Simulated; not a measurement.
# The self-interstitial Mg_i (6-fold void) in MgSc2S4 (Fd-3m) at charge +2, part 2 of 2

Aim: the structure, spin and electronic states of Mg_i (6-fold void) in MgSc2S4 (Fd-3m) with charge +2. The model is a cell of 56 host atoms with 1 Mg put in.

Plane-wave PAW DFT, PBEsol; relaxation and single points of a defect supercell at fixed charge in a uniform background.

So far: The starting structure; Relaxing the atoms, PBEsol.

## 3. Single point

Level of this step: plane-wave PAW DFT, PBEsol; single point of a charged defect supercell on the structure relaxed with PBEsol.

Defect states can disperse in a cell of this size, so the energy is taken again at a 2×2×2 shifted mesh, on the relaxed structure. This run also reports how far each state near the gap is spread.

The sampling is now a 2×2×2 shifted mesh.

File qp2.point/input.yaml:

```yaml
crystal:
  checkpoint: "../qp2.relax.run"
  host: checkpoint
total_charge: 2
basis:
  ecutwfc: 420
  xc_grid: 2
hamiltonian:
  xc: pbesol
kpoints:
  mp_grid: { grid: [2, 2, 2], shift: [0.5, 0.5, 0.5] }
scf:
  occupations: { method: fermi_dirac, width: 0.01 }
  max_iter: 60
output:
  forces: true
  eigenvalues: true
  charged_corrections:
    epsilon: 6.61
    static_epsilon: 15.67
    defect_position: [0.25, 0.25, 0.007651]
  eigenstates: { localisation: true }
  populations: true
checkpoint:
  read: "../qp2.relax.run"
  write: "../qp2.point.run"
  compress: false
  write_wavefunctions: false
  write_every: 100000
```

On the command line:

```
$ dft run input.yaml --threads 4 --pin off --max-ram 14131MiB --backend cpu --events-out ev --progress --plain --runs-dir out
```

Numbers of over 12 decimals in the logs are rounded to 6 here.

The log of the run:

```text
[...]
crystal.checkpoint: the structure is that of <dir>, a `relax` run, at its step 8: its result, under pbesol at a charge of 2 e; 57 atoms read, 0 with a starting moment; crystal.structure_sha256 for this input is
[...]
Crystal: 57 atoms, lattice volume = 1184.527 Å³
Basis set: ecut = 420 eV, 23031 PW (Γ), exchange–correlation on 144×144×144 points (8 copies of the dense FFT grid, shifted against one another)
Bands: 285, of which v1, the nominal top of the filled ones, is band 228 counted from 1 (227 counted from 0)
Symmetry: 1 space group operations
[...]
k-points: 4 of 8 (time reversal used)
[...]
iter 1 solved again at ethr=1.09e-6 eV; its pass at ethr=3.10e-3 eV (dr2=4.97e-3 eV) is discarded
[...]
SCF iter   7: F=-79423.509738 eV  HF=-79423.509738 eV  |F-HF|=6.94e-9  |Δ(HF+E_count)|=   4.73e-8  Δρ=1.07e-6  dr2=2.47e-8  ethr=2.19e-11  ⟨swp⟩=7.0  Hψ=3775  notcnv=0
SCF 1 converged in 7 iterations: F = -79423.509738 eV  dr2 = 2.47e-8
[...]
SCF converged after 7 iterations
Free energy (F): -79423.509738 eV
[...]
Internal energy: -79423.509738 eV  (E = F + TS)
E sigma→0 (E₀):  -79423.509738 eV
Fermi energy:    6.946835 eV
[...]
--- Forces (eV/Å), atoms counted from 1 ---
  atom   1  Mg    -0.00323029    -0.00161462    -0.00653168
  atom   2  Mg    -0.00288752    -0.00144321    -0.00167952
  [... 1 atom left out ...]
  atom   4  Mg    -0.00346111    -0.00223109    -0.00254912
  atom   5  Mg     0.00316196     0.00323893     0.00083840
  [... 11 atoms left out ...]
  atom  17  Sc    -0.01932199     0.01041413     0.00385458
  [... 3 atoms left out ...]
  atom  21  Sc     0.01101564    -0.02115479     0.00256889
  [... 3 atoms left out ...]
  atom  25  S     -0.00608475    -0.02222770     0.00342852
  [... 3 atoms left out ...]
  atom  29  S      0.02671036     0.02743557    -0.02825848
  [... 19 atoms left out ...]
  atom  49  S      0.00363588     0.00453260     0.00938500
  [... 3 atoms left out ...]
  atom  53  S     -0.02239092    -0.00576258     0.00229072
  [... 3 atoms left out ...]
  atom  57  Mg    -0.01561723    -0.01416018     0.01059328
  max |Σ_I F_I| component: 2.74e-5 eV/Å
--- Charged-cell corrections in eV (Makov–Payne, q = +2.000 e, ε = 6.610 of the electrons, 15.670 with the ions) ---
[...]
E_corr1          = +1.168343  (monopole, q²α_M/2εL)
  F Makov-Payne    = n/a  (the rows are of the electrons' constant alone; dft place-levels tells what screens the charge)
[...]
--- Band table (eV) ---
[...]
[... further k-points left out ...]
--- Löwdin populations: 57 sites ---
  site symbol       q [e]
     0     Mg      8.5544
     1     Mg      8.5483
  [... 1 atom left out ...]
     3     Mg      8.5542
     4     Mg      8.5620
  [... 11 atoms left out ...]
    16     Sc     10.1951
  [... 3 atoms left out ...]
    20     Sc     10.1950
  [... 3 atoms left out ...]
    24      S      6.8299
  [... 3 atoms left out ...]
    28      S      6.8170
  [... 19 atoms left out ...]
    48      S      6.8175
  [... 3 atoms left out ...]
    52      S      6.8297
  [... 3 atoms left out ...]
    56     Mg      8.5695
  spilling = 0.005026 (of n_electrons = 456.000000)
```

Elapsed: 97 s, on 4 threads of Arm Neoverse V1, shared host; peak memory 5.7 GiB; 6.3 min of CPU time.

The column dr2 measures how far the density is from self-consistency, as an energy; F and HF (Harris–Foulkes) agree once it is small.

Under PBEsol at a 2×2×2 shifted mesh the largest force component on this structure is 0.03 eV/Å.

States next to the filling edge at the first k-point, on the run's own zero (eigenstates.tsv). The participation number counts the atoms that a state is spread over, of 57; bands count from 0.

| spin | band | energy (eV) | occupation | participation | largest share on | share |
| --- | --- | --- | --- | --- | --- | --- |
| both | 222 | 5.426 | 2.00 | 23.9 | S40 | 0.09 |
| both | 223 | 5.544 | 2.00 | 31.2 | S52 | 0.08 |
| both | 224 | 5.548 | 2.00 | 31.7 | S41 | 0.07 |
| both | 225 | 5.657 | 2.00 | 30.4 | S30 | 0.07 |
| both | 226 | 5.904 | 2.00 | 29.3 | S44 | 0.07 |
| both | 227 | 5.925 | 2.00 | 31.3 | S44 | 0.07 |
| both | 228 | 7.954 | 0.00 | 35.7 | Sc21 | 0.05 |
| both | 229 | 8.036 | 0.00 | 25.8 | Sc20 | 0.08 |
| both | 230 | 8.057 | 0.00 | 23.0 | Sc13 | 0.11 |
| both | 231 | 8.174 | 0.00 | 24.3 | Sc21 | 0.10 |
| both | 232 | 8.217 | 0.00 | 30.8 | Sc17 | 0.06 |

Under PBEsol at the first k-point of a 2×2×2 shifted mesh, the highest filled state is spread over 31 of 57 atoms, and the lowest empty one, 2.03 eV above it, is spread over 36 of 57 atoms.

Löwdin populations of the atoms near the centre, and their excess over far atoms of the same element, which can also hold differences between inequivalent host sites (the log counts sites from 0):

| atom | distance from the centre (Å) | electrons | excess |
| --- | --- | --- | --- |
| Mg57 | 0.20 | 8.570 | 0.021 |
| S29 | 2.26 | 6.817 | 0.141 |
| S49 | 2.27 | 6.817 | 0.142 |
| S25 | 2.41 | 6.830 | 0.154 |
| S53 | 2.41 | 6.830 | 0.154 |
| Sc17 | 2.75 | 10.195 | 0.035 |
| Sc21 | 2.75 | 10.195 | 0.035 |
| Mg5 | 3.03 | 8.562 | 0.013 |

From the caveats of place-levels on the PBEsol run of this state at a 2×2×2 shifted mesh, each cut to its opening words:

- charge +2: it parts from the run at its places by a charge that spreads by about 4.2 Å along one vector (1.8 Å or more is wide), by its potential at epsilon 6.61, taken [...]
- charge +2: its displacements don't fall off away from the defect: farther atoms stand 0.085 Å off the host's places

## 4. Outcome

```json
{
 "charge": "+2",
 "total moment": "none, the run has no spin polarisation",
 "energy gained in the first finished relaxation of this state as set up": "3.59 eV, from the start as set up",
 "largest displacement from the places given at the start": "0.46 Å",
 "neighbours of Mg57": "S 2.30, S 2.30, S 2.40, S 2.40, Mg 2.83, Sc 2.88, Sc 2.88 Å",
 "highest filled state at the first k-point": "spread over 31 of 57 atoms",
 "lowest empty state at the first k-point": "2.03 eV above it, spread over 36 of 57 atoms"
}
```

At charge +2 the cell relaxes by 3.59 eV from its start (a figure that depends in part on that start) in its first finished relaxation; after the last one (PBEsol) atoms stand up to 0.46 Å from the places given at the start; at the first k-point the highest filled state is spread over 31 of 57 atoms and the lowest empty one lies 2.03 eV above it. place-levels (PBEsol) holds charge +2 at 0 μB, and puts (+2/+1) at 1.48 eV (with band filling) (no change of the lowest state) above the valence top, with a gap of 1.46 eV. The energy fell by 3.586 eV from the randomly displaced start; against the sites as typed, Mg5 ends farthest off, by 0.46 Å, once the mean shift is taken out. Against a neutral run at the same places, place-levels reads the difference in charge as wide (4.22 Å where it is widest against the cell, wide from 1.83 Å); the carrier so read can be that of either run. Limits: PBEsol makes the gap too small and tends to spread out bound carriers.

[Logs are printed without paths, hosts, clocks, repeated set-up lines and the standing remarks that a program may print on its own settings, such as how far it seeks lower states.]

[Hosts, paths, dates, database ids (printed as entryN), source tags and the programs' standing remarks are cut or masked in the printed files.]

[A defect's name tells the site on which it was built; relaxed atoms can leave that site.]

[For some hosts the program warned that the k-mesh of the response run may be too coarse for force constants and the static dielectric constant; such warnings are not shown here.]
